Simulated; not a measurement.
## Collinear magnetic orders of CuSO4 (Chalcocyanite)

A self-consistent run ends on one state, which hangs on the start. Several orders of CuSO4 (Chalcocyanite) are therefore started and their energies compared.

Method: PBEsol with U = 6 eV on Cu d; plane-wave spin-polarised DFT, collinear, default PAW files, self-consistent single point.

Most raw output is cut from this account.

### 1. The starting structure

The structure is orthorhombic, space group Pnma (No. 62). The conventional cell has a = 8.409 Å, b = 6.709 Å, c = 4.833 Å, α = 90.00°, β = 90.00°, γ = 90.00°. Cu has 6 O at 1.92 to 2.37 Å nearest. Nearest to S lie 4 O at 1.45 to 1.52 Å. O has 1 S at 1.45 Å and 2 Cu at 2.37 Å nearest. O has 1 S at 1.52 Å and 2 Cu at 2.05 Å nearest. O has 1 S at 1.47 Å and 1 Cu at 1.92 Å nearest. Farther neighbours and most contacts between anions are not listed.

### 2. Start 1: ferro ++++

The first start has every moment pointing the same way.

input.yaml reads:

```yaml
crystal:
  lattice:
    - [8.409, 0.0, 0.0]
    - [0.0, 6.709, 0.0]
    - [0.0, 0.0, 4.833]
  atoms:
    - { symbol: Cu, position: [0.0, 0.0, 0.0], spin: 1.0 }
    - { symbol: Cu, position: [0.5, 0.0, 0.5], spin: 1.0 }
    - { symbol: Cu, position: [0.5, 0.5, 0.5], spin: 1.0 }
    - { symbol: Cu, position: [0.0, 0.5, 0.0], spin: 1.0 }
    - { symbol: S, position: [0.18363, 0.25, 0.44979] }
    - { symbol: S, position: [0.31637, 0.75, 0.94979] }
    - { symbol: S, position: [0.68363, 0.25, 0.05021] }
    - { symbol: S, position: [0.81637, 0.75, 0.55021] }
    - { symbol: O, position: [0.1293, 0.25, 0.7353] }
    - { symbol: O, position: [0.3707, 0.75, 0.2353] }
    - { symbol: O, position: [0.6293, 0.25, 0.7647] }
    - { symbol: O, position: [0.8707, 0.75, 0.2647] }
    - { symbol: O, position: [0.3646, 0.25, 0.4385] }
    - { symbol: O, position: [0.1354, 0.75, 0.9385] }
    - { symbol: O, position: [0.8646, 0.25, 0.0615] }
    - { symbol: O, position: [0.6354, 0.75, 0.5615] }
    - { symbol: O, position: [0.1328, 0.0674, 0.3083] }
    - { symbol: O, position: [0.3672, 0.9326, 0.8083] }
    - { symbol: O, position: [0.6328, 0.4326, 0.1917] }
    - { symbol: O, position: [0.8672, 0.5674, 0.6917] }
    - { symbol: O, position: [0.8672, 0.9326, 0.6917] }
    - { symbol: O, position: [0.6328, 0.0674, 0.1917] }
    - { symbol: O, position: [0.3672, 0.5674, 0.8083] }
    - { symbol: O, position: [0.1328, 0.4326, 0.3083] }
magnetization:
  spin_polarized: true
kpoints:
  mp_grid: { grid: [4, 4, 6] }
hamiltonian:
  xc: pbesol
  hubbard:
    sites: [{ species: Cu, l: d, u_eff: 6.0 }]
    projectors: ortho-atomic
scf:
  occupations: { method: fermi_dirac, width: 0.1 }
checkpoint:
  write: ground.run
  compress: false
  write_wavefunctions: false
  write_every: 100000
```

Launch:

```console
$ dft run input.yaml --threads 32 --pin off --max-ram 92160MiB --backend cuda --events-out ev --progress --plain --runs-dir out --max-vram 78GiB
```

Elapsed: 12 s, on 1 × NVIDIA GB200 with 32 threads of Arm Neoverse V2, shared host; peak memory 4 GiB.

Site moment by atom:

| atom | site moment (μB) |
| --- | --- |
| Cu1 | 0.722 |
| Cu2 | 0.722 |
| Cu3 | 0.722 |
| Cu4 | 0.722 |
| S5 | 0.004 |
| S6 | 0.004 |
| S7 | 0.004 |
| S8 | 0.004 |
| O9 | 0.017 |
| O10 | 0.017 |
| O11 | 0.017 |
| O12 | 0.017 |
| O13 | 0.087 |
| O14 | 0.087 |
| O15 | 0.087 |
| O16 | 0.087 |
| O17 | 0.046 |
| O18 | 0.046 |
| O19 | 0.046 |
| O20 | 0.046 |
| O21 | 0.046 |
| O22 | 0.046 |
| O23 | 0.046 |
| O24 | 0.046 |

The run ends ferromagnetic, with moments up to 0.722 μB.

### 3. Order 2, typed as antiferro +−+−

Opposed moments come next; the k mesh has the same density, so that energies compare.

The shells start from the occupation matrices of the lowest run so far, in the hope that the orders share one orbital state.

input.yaml: that of step 2 with these lines changed.

```diff
@@ -7,5 +7,5 @@
     - { symbol: Cu, position: [0.0, 0.0, 0.0], spin: 1.0 }
-    - { symbol: Cu, position: [0.5, 0.0, 0.5], spin: 1.0 }
+    - { symbol: Cu, position: [0.5, 0.0, 0.5], spin: -1.0 }
     - { symbol: Cu, position: [0.5, 0.5, 0.5], spin: 1.0 }
-    - { symbol: Cu, position: [0.0, 0.5, 0.0], spin: 1.0 }
+    - { symbol: Cu, position: [0.0, 0.5, 0.0], spin: -1.0 }
     - { symbol: S, position: [0.18363, 0.25, 0.44979] }
@@ -37,3 +37,64 @@
   hubbard:
-    sites: [{ species: Cu, l: d, u_eff: 6.0 }]
+    occupation_matrices:
+      a0_more:
+        matrix:
+          - [0.9957, 0.0022, 0.0006, -0.0009, -0.0008]
+          - [0.0022, 0.9918, -0.002, 0.0017, -0.0001]
+          - [0.0006, -0.002, 0.9954, -0.0001, -0.0007]
+          - [-0.0009, 0.0017, -0.0001, 0.9966, -0.0012]
+          - [-0.0008, -0.0001, -0.0007, -0.0012, 0.9952]
+      a0_less:
+        matrix:
+          - [0.8428, 0.1877, 0.0696, -0.0882, -0.1868]
+          - [0.1877, 0.7669, -0.0861, 0.1074, 0.2249]
+          - [0.0696, -0.0861, 0.964, 0.0393, 0.0826]
+          - [-0.0882, 0.1074, 0.0393, 0.9466, -0.1071]
+          - [-0.1868, 0.2249, 0.0826, -0.1071, 0.7688]
+      a1_more:
+        matrix:
+          - [0.9957, -0.0022, -0.0006, -0.0009, -0.0008]
+          - [-0.0022, 0.9918, -0.002, -0.0017, 0.0001]
+          - [-0.0006, -0.002, 0.9954, 0.0001, 0.0007]
+          - [-0.0009, -0.0017, 0.0001, 0.9966, -0.0012]
+          - [-0.0008, 0.0001, 0.0007, -0.0012, 0.9952]
+      a1_less:
+        matrix:
+          - [0.8428, -0.1877, -0.0696, -0.0882, -0.1868]
+          - [-0.1877, 0.7669, -0.0861, -0.1074, -0.2249]
+          - [-0.0696, -0.0861, 0.964, -0.0393, -0.0826]
+          - [-0.0882, -0.1074, -0.0393, 0.9466, -0.1071]
+          - [-0.1868, -0.2249, -0.0826, -0.1071, 0.7688]
+      a2_more:
+        matrix:
+          - [0.9957, -0.0022, 0.0006, -0.0009, 0.0008]
+          - [-0.0022, 0.9918, 0.002, -0.0017, -0.0001]
+          - [0.0006, 0.002, 0.9954, -0.0001, 0.0007]
+          - [-0.0009, -0.0017, -0.0001, 0.9966, 0.0012]
+          - [0.0008, -0.0001, 0.0007, 0.0012, 0.9952]
+      a2_less:
+        matrix:
+          - [0.8428, -0.1877, 0.0696, -0.0882, 0.1868]
+          - [-0.1877, 0.7669, 0.0861, -0.1074, 0.2249]
+          - [0.0696, 0.0861, 0.964, 0.0393, -0.0826]
+          - [-0.0882, -0.1074, 0.0393, 0.9466, 0.1071]
+          - [0.1868, 0.2249, -0.0826, 0.1071, 0.7688]
+      a3_more:
+        matrix:
+          - [0.9957, 0.0022, -0.0006, -0.0009, 0.0008]
+          - [0.0022, 0.9918, 0.002, 0.0017, 0.0001]
+          - [-0.0006, 0.002, 0.9954, 0.0001, -0.0007]
+          - [-0.0009, 0.0017, 0.0001, 0.9966, 0.0012]
+          - [0.0008, 0.0001, -0.0007, 0.0012, 0.9952]
+      a3_less:
+        matrix:
+          - [0.8428, 0.1877, -0.0696, -0.0882, 0.1868]
+          - [0.1877, 0.7669, 0.0861, 0.1074, -0.2249]
+          - [-0.0696, 0.0861, 0.964, -0.0393, 0.0826]
+          - [-0.0882, 0.1074, -0.0393, 0.9466, 0.1071]
+          - [0.1868, -0.2249, 0.0826, 0.1071, 0.7688]
+    sites:
+      - { site: 0, l: d, u_eff: 6.0, starting_ns: [{ spin: up, occupation_matrix: a0_more }, { spin: down, occupation_matrix: a0_less }] }
+      - { site: 1, l: d, u_eff: 6.0, starting_ns: [{ spin: up, occupation_matrix: a1_less }, { spin: down, occupation_matrix: a1_more }] }
+      - { site: 2, l: d, u_eff: 6.0, starting_ns: [{ spin: up, occupation_matrix: a2_more }, { spin: down, occupation_matrix: a2_less }] }
+      - { site: 3, l: d, u_eff: 6.0, starting_ns: [{ spin: up, occupation_matrix: a3_less }, { spin: down, occupation_matrix: a3_more }] }
     projectors: ortho-atomic
@@ -41,2 +102,3 @@
   occupations: { method: fermi_dirac, width: 0.1 }
+  lower_state_search: "off"
 checkpoint:
```

Run time: 3.9 s. Hardware: 1 × NVIDIA GB200 with 32 threads; peak memory 1.5 GiB.

Site moment by atom:

| atom | site moment (μB) |
| --- | --- |
| Cu1 | 0.709 |
| Cu2 | -0.709 |
| Cu3 | 0.709 |
| Cu4 | -0.709 |
| S5 | 0.000 |
| S6 | 0.000 |
| S7 | 0.000 |
| S8 | 0.000 |
| O9 | 0.000 |
| O10 | 0.000 |
| O11 | 0.000 |
| O12 | 0.000 |
| O13 | 0.000 |
| O14 | 0.000 |
| O15 | 0.000 |
| O16 | 0.000 |
| O17 | 0.044 |
| O18 | -0.044 |
| O19 | 0.044 |
| O20 | -0.044 |
| O21 | 0.044 |
| O22 | -0.044 |
| O23 | 0.044 |
| O24 | -0.044 |

The run ends antiferromagnetic, with moments up to 0.709 μB, 1.81 meV an atom below the first run in free energy.

### 4. Start 3: antiferro ++−−

The density is converged from the given moments; the state reached depends on that start.

To compare like with like, the orbital state of the lowest run so far is carried over.

input.yaml reads:

```yaml
crystal:
  lattice:
    - [8.409, 0.0, 0.0]
    - [0.0, 6.709, 0.0]
    - [0.0, 0.0, 4.833]
  atoms:
    - { symbol: Cu, position: [0.0, 0.0, 0.0], spin: 1.0 }
    - { symbol: Cu, position: [0.5, 0.0, 0.5], spin: 1.0 }
    - { symbol: Cu, position: [0.5, 0.5, 0.5], spin: -1.0 }
    - { symbol: Cu, position: [0.0, 0.5, 0.0], spin: -1.0 }
    - { symbol: S, position: [0.18363, 0.25, 0.44979] }
    - { symbol: S, position: [0.31637, 0.75, 0.94979] }
    - { symbol: S, position: [0.68363, 0.25, 0.05021] }
    - { symbol: S, position: [0.81637, 0.75, 0.55021] }
    - { symbol: O, position: [0.1293, 0.25, 0.7353] }
    - { symbol: O, position: [0.3707, 0.75, 0.2353] }
    - { symbol: O, position: [0.6293, 0.25, 0.7647] }
    - { symbol: O, position: [0.8707, 0.75, 0.2647] }
    - { symbol: O, position: [0.3646, 0.25, 0.4385] }
    - { symbol: O, position: [0.1354, 0.75, 0.9385] }
    - { symbol: O, position: [0.8646, 0.25, 0.0615] }
    - { symbol: O, position: [0.6354, 0.75, 0.5615] }
    - { symbol: O, position: [0.1328, 0.0674, 0.3083] }
    - { symbol: O, position: [0.3672, 0.9326, 0.8083] }
    - { symbol: O, position: [0.6328, 0.4326, 0.1917] }
    - { symbol: O, position: [0.8672, 0.5674, 0.6917] }
    - { symbol: O, position: [0.8672, 0.9326, 0.6917] }
    - { symbol: O, position: [0.6328, 0.0674, 0.1917] }
    - { symbol: O, position: [0.3672, 0.5674, 0.8083] }
    - { symbol: O, position: [0.1328, 0.4326, 0.3083] }
magnetization:
  spin_polarized: true
kpoints:
  mp_grid: { grid: [4, 4, 6] }
hamiltonian:
  xc: pbesol
  hubbard:
    occupation_matrices:
      a0_more:
        matrix:
          - [0.9956, 0.0025, 0.0006, -0.0008, -0.0011]
          - [0.0025, 0.9912, -0.0022, 0.0016, 0.0003]
          - [0.0006, -0.0022, 0.9952, -0.0001, -0.0009]
          - [-0.0008, 0.0016, -0.0001, 0.9965, -0.0009]
          - [-0.0011, 0.0003, -0.0009, -0.0009, 0.9945]
      a0_less:
        matrix:
          - [0.8465, 0.1852, 0.0678, -0.0835, -0.1848]
          - [0.1852, 0.7678, -0.0846, 0.1029, 0.225]
          - [0.0678, -0.0846, 0.9652, 0.0369, 0.0818]
          - [-0.0835, 0.1029, 0.0369, 0.951, -0.1031]
          - [-0.1848, 0.225, 0.0818, -0.1031, 0.7684]
      a1_more:
        matrix:
          - [0.9956, -0.0025, -0.0006, -0.0008, -0.0011]
          - [-0.0025, 0.9912, -0.0022, -0.0016, -0.0003]
          - [-0.0006, -0.0022, 0.9952, 0.0001, 0.0009]
          - [-0.0008, -0.0016, 0.0001, 0.9965, -0.0009]
          - [-0.0011, -0.0003, 0.0009, -0.0009, 0.9945]
      a1_less:
        matrix:
          - [0.8465, -0.1852, -0.0678, -0.0835, -0.1848]
          - [-0.1852, 0.7678, -0.0846, -0.1029, -0.225]
          - [-0.0678, -0.0846, 0.9652, -0.0369, -0.0818]
          - [-0.0835, -0.1029, -0.0369, 0.951, -0.1031]
          - [-0.1848, -0.225, -0.0818, -0.1031, 0.7684]
      a2_more:
        matrix:
          - [0.9956, -0.0025, 0.0006, -0.0008, 0.0011]
          - [-0.0025, 0.9912, 0.0022, -0.0016, 0.0003]
          - [0.0006, 0.0022, 0.9952, -0.0001, 0.0009]
          - [-0.0008, -0.0016, -0.0001, 0.9965, 0.0009]
          - [0.0011, 0.0003, 0.0009, 0.0009, 0.9945]
      a2_less:
        matrix:
          - [0.8465, -0.1852, 0.0678, -0.0835, 0.1848]
          - [-0.1852, 0.7678, 0.0846, -0.1029, 0.225]
          - [0.0678, 0.0846, 0.9652, 0.0369, -0.0818]
          - [-0.0835, -0.1029, 0.0369, 0.951, 0.1031]
          - [0.1848, 0.225, -0.0818, 0.1031, 0.7684]
      a3_more:
        matrix:
          - [0.9956, 0.0025, -0.0006, -0.0008, 0.0011]
          - [0.0025, 0.9912, 0.0022, 0.0016, -0.0003]
          - [-0.0006, 0.0022, 0.9952, 0.0001, -0.0009]
          - [-0.0008, 0.0016, 0.0001, 0.9965, 0.0009]
          - [0.0011, -0.0003, -0.0009, 0.0009, 0.9945]
      a3_less:
        matrix:
          - [0.8465, 0.1852, -0.0678, -0.0835, 0.1848]
          - [0.1852, 0.7678, 0.0846, 0.1029, -0.225]
          - [-0.0678, 0.0846, 0.9652, -0.0369, 0.0818]
          - [-0.0835, 0.1029, -0.0369, 0.951, 0.1031]
          - [0.1848, -0.225, 0.0818, 0.1031, 0.7684]
    sites:
      - { site: 0, l: d, u_eff: 6.0, starting_ns: [{ spin: up, occupation_matrix: a0_more }, { spin: down, occupation_matrix: a0_less }] }
      - { site: 1, l: d, u_eff: 6.0, starting_ns: [{ spin: up, occupation_matrix: a1_more }, { spin: down, occupation_matrix: a1_less }] }
      - { site: 2, l: d, u_eff: 6.0, starting_ns: [{ spin: up, occupation_matrix: a2_less }, { spin: down, occupation_matrix: a2_more }] }
      - { site: 3, l: d, u_eff: 6.0, starting_ns: [{ spin: up, occupation_matrix: a3_less }, { spin: down, occupation_matrix: a3_more }] }
    projectors: ortho-atomic
scf:
  occupations: { method: fermi_dirac, width: 0.1 }
  lower_state_search: "off"
checkpoint:
  write: ground.run
  compress: false
  write_wavefunctions: false
  write_every: 100000
```

It took 4 s on 1 × NVIDIA GB200 with 32 threads; peak memory 1.5 GiB.

Site moment by atom:

| atom | site moment (μB) |
| --- | --- |
| Cu1 | 0.704 |
| Cu2 | 0.704 |
| Cu3 | -0.704 |
| Cu4 | -0.704 |
| S5 | 0.000 |
| S6 | 0.000 |
| S7 | 0.000 |
| S8 | 0.000 |
| O9 | 0.000 |
| O10 | 0.000 |
| O11 | 0.000 |
| O12 | 0.000 |
| O13 | 0.000 |
| O14 | 0.000 |
| O15 | 0.000 |
| O16 | 0.000 |
| O17 | 0.028 |
| O18 | 0.028 |
| O19 | -0.028 |
| O20 | -0.028 |
| O21 | 0.028 |
| O22 | 0.028 |
| O23 | -0.028 |
| O24 | -0.028 |

The run ends antiferromagnetic, with moments up to 0.704 μB, 3.00 meV an atom below the first run in free energy.

### 5. Order 4, typed as antiferro +−−+

To compare like with like, the orbital state of the lowest run so far is carried over.

input.yaml reads:

```yaml
crystal:
  lattice:
    - [8.409, 0.0, 0.0]
    - [0.0, 6.709, 0.0]
    - [0.0, 0.0, 4.833]
  atoms:
    - { symbol: Cu, position: [0.0, 0.0, 0.0], spin: 1.0 }
    - { symbol: Cu, position: [0.5, 0.0, 0.5], spin: -1.0 }
    - { symbol: Cu, position: [0.5, 0.5, 0.5], spin: -1.0 }
    - { symbol: Cu, position: [0.0, 0.5, 0.0], spin: 1.0 }
    - { symbol: S, position: [0.18363, 0.25, 0.44979] }
    - { symbol: S, position: [0.31637, 0.75, 0.94979] }
    - { symbol: S, position: [0.68363, 0.25, 0.05021] }
    - { symbol: S, position: [0.81637, 0.75, 0.55021] }
    - { symbol: O, position: [0.1293, 0.25, 0.7353] }
    - { symbol: O, position: [0.3707, 0.75, 0.2353] }
    - { symbol: O, position: [0.6293, 0.25, 0.7647] }
    - { symbol: O, position: [0.8707, 0.75, 0.2647] }
    - { symbol: O, position: [0.3646, 0.25, 0.4385] }
    - { symbol: O, position: [0.1354, 0.75, 0.9385] }
    - { symbol: O, position: [0.8646, 0.25, 0.0615] }
    - { symbol: O, position: [0.6354, 0.75, 0.5615] }
    - { symbol: O, position: [0.1328, 0.0674, 0.3083] }
    - { symbol: O, position: [0.3672, 0.9326, 0.8083] }
    - { symbol: O, position: [0.6328, 0.4326, 0.1917] }
    - { symbol: O, position: [0.8672, 0.5674, 0.6917] }
    - { symbol: O, position: [0.8672, 0.9326, 0.6917] }
    - { symbol: O, position: [0.6328, 0.0674, 0.1917] }
    - { symbol: O, position: [0.3672, 0.5674, 0.8083] }
    - { symbol: O, position: [0.1328, 0.4326, 0.3083] }
magnetization:
  spin_polarized: true
kpoints:
  mp_grid: { grid: [4, 4, 6] }
hamiltonian:
  xc: pbesol
  hubbard:
    occupation_matrices:
      a0_more:
        matrix:
          - [0.9951, 0.0027, 0.0007, -0.0009, -0.0013]
          - [0.0027, 0.9911, -0.0023, 0.0016, 0.0004]
          - [0.0007, -0.0023, 0.9951, -0.0001, -0.0009]
          - [-0.0009, 0.0016, -0.0001, 0.9964, -0.001]
          - [-0.0013, 0.0004, -0.0009, -0.001, 0.9942]
      a0_less:
        matrix:
          - [0.8436, 0.1862, 0.0677, -0.0839, -0.186]
          - [0.1862, 0.77, -0.0833, 0.1018, 0.223]
          - [0.0677, -0.0833, 0.966, 0.0364, 0.0807]
          - [-0.0839, 0.1018, 0.0364, 0.9516, -0.102]
          - [-0.186, 0.223, 0.0807, -0.102, 0.7705]
      a1_more:
        matrix:
          - [0.9951, -0.0027, -0.0007, -0.0009, -0.0013]
          - [-0.0027, 0.9911, -0.0023, -0.0016, -0.0004]
          - [-0.0007, -0.0023, 0.9951, 0.0001, 0.0009]
          - [-0.0009, -0.0016, 0.0001, 0.9964, -0.001]
          - [-0.0013, -0.0004, 0.0009, -0.001, 0.9942]
      a1_less:
        matrix:
          - [0.8436, -0.1862, -0.0677, -0.0839, -0.186]
          - [-0.1862, 0.77, -0.0833, -0.1018, -0.223]
          - [-0.0677, -0.0833, 0.966, -0.0364, -0.0807]
          - [-0.0839, -0.1018, -0.0364, 0.9516, -0.102]
          - [-0.186, -0.223, -0.0807, -0.102, 0.7705]
      a2_more:
        matrix:
          - [0.9951, -0.0027, 0.0007, -0.0009, 0.0013]
          - [-0.0027, 0.9911, 0.0023, -0.0016, 0.0004]
          - [0.0007, 0.0023, 0.9951, -0.0001, 0.0009]
          - [-0.0009, -0.0016, -0.0001, 0.9964, 0.001]
          - [0.0013, 0.0004, 0.0009, 0.001, 0.9942]
      a2_less:
        matrix:
          - [0.8436, -0.1862, 0.0677, -0.0839, 0.186]
          - [-0.1862, 0.7699, 0.0833, -0.1018, 0.223]
          - [0.0677, 0.0833, 0.966, 0.0364, -0.0807]
          - [-0.0839, -0.1018, 0.0364, 0.9516, 0.102]
          - [0.186, 0.223, -0.0807, 0.102, 0.7705]
      a3_more:
        matrix:
          - [0.9951, 0.0027, -0.0007, -0.0009, 0.0013]
          - [0.0027, 0.9911, 0.0023, 0.0016, -0.0004]
          - [-0.0007, 0.0023, 0.9951, 0.0001, -0.0009]
          - [-0.0009, 0.0016, 0.0001, 0.9964, 0.001]
          - [0.0013, -0.0004, -0.0009, 0.001, 0.9942]
      a3_less:
        matrix:
          - [0.8436, 0.1862, -0.0677, -0.0839, 0.186]
          - [0.1862, 0.7699, 0.0833, 0.1018, -0.223]
          - [-0.0677, 0.0833, 0.966, -0.0364, 0.0807]
          - [-0.0839, 0.1018, -0.0364, 0.9516, 0.102]
          - [0.186, -0.223, 0.0807, 0.102, 0.7705]
    sites:
      - { site: 0, l: d, u_eff: 6.0, starting_ns: [{ spin: up, occupation_matrix: a0_more }, { spin: down, occupation_matrix: a0_less }] }
      - { site: 1, l: d, u_eff: 6.0, starting_ns: [{ spin: up, occupation_matrix: a1_less }, { spin: down, occupation_matrix: a1_more }] }
      - { site: 2, l: d, u_eff: 6.0, starting_ns: [{ spin: up, occupation_matrix: a2_less }, { spin: down, occupation_matrix: a2_more }] }
      - { site: 3, l: d, u_eff: 6.0, starting_ns: [{ spin: up, occupation_matrix: a3_more }, { spin: down, occupation_matrix: a3_less }] }
    projectors: ortho-atomic
scf:
  occupations: { method: fermi_dirac, width: 0.1 }
  lower_state_search: "off"
checkpoint:
  write: ground.run
  compress: false
  write_wavefunctions: false
  write_every: 100000
```

It took 5.4 s on 1 × NVIDIA GB200 with 32 threads; peak memory 1.5 GiB; 64 s of CPU time.

The run ends antiferromagnetic, with moments up to 0.716 μB, 1.52 meV an atom below the first run in free energy.

(Continued in part 2 of 2.)

[Logs and program files are shortened in this print: banners, set-up blocks, solver, clock and traceback lines can be left out without a mark of their own.]

[Logs are printed without paths, hosts, clocks, repeated set-up lines and the standing remarks that a program may print on its own settings, such as how far it seeks lower states.]

[Hosts, paths, dates, database ids (printed as entryN), source tags and the programs' standing remarks are cut or masked in the printed files.]

[Where a cell is said to come from a database of computed structures, the database is the Materials Project.]
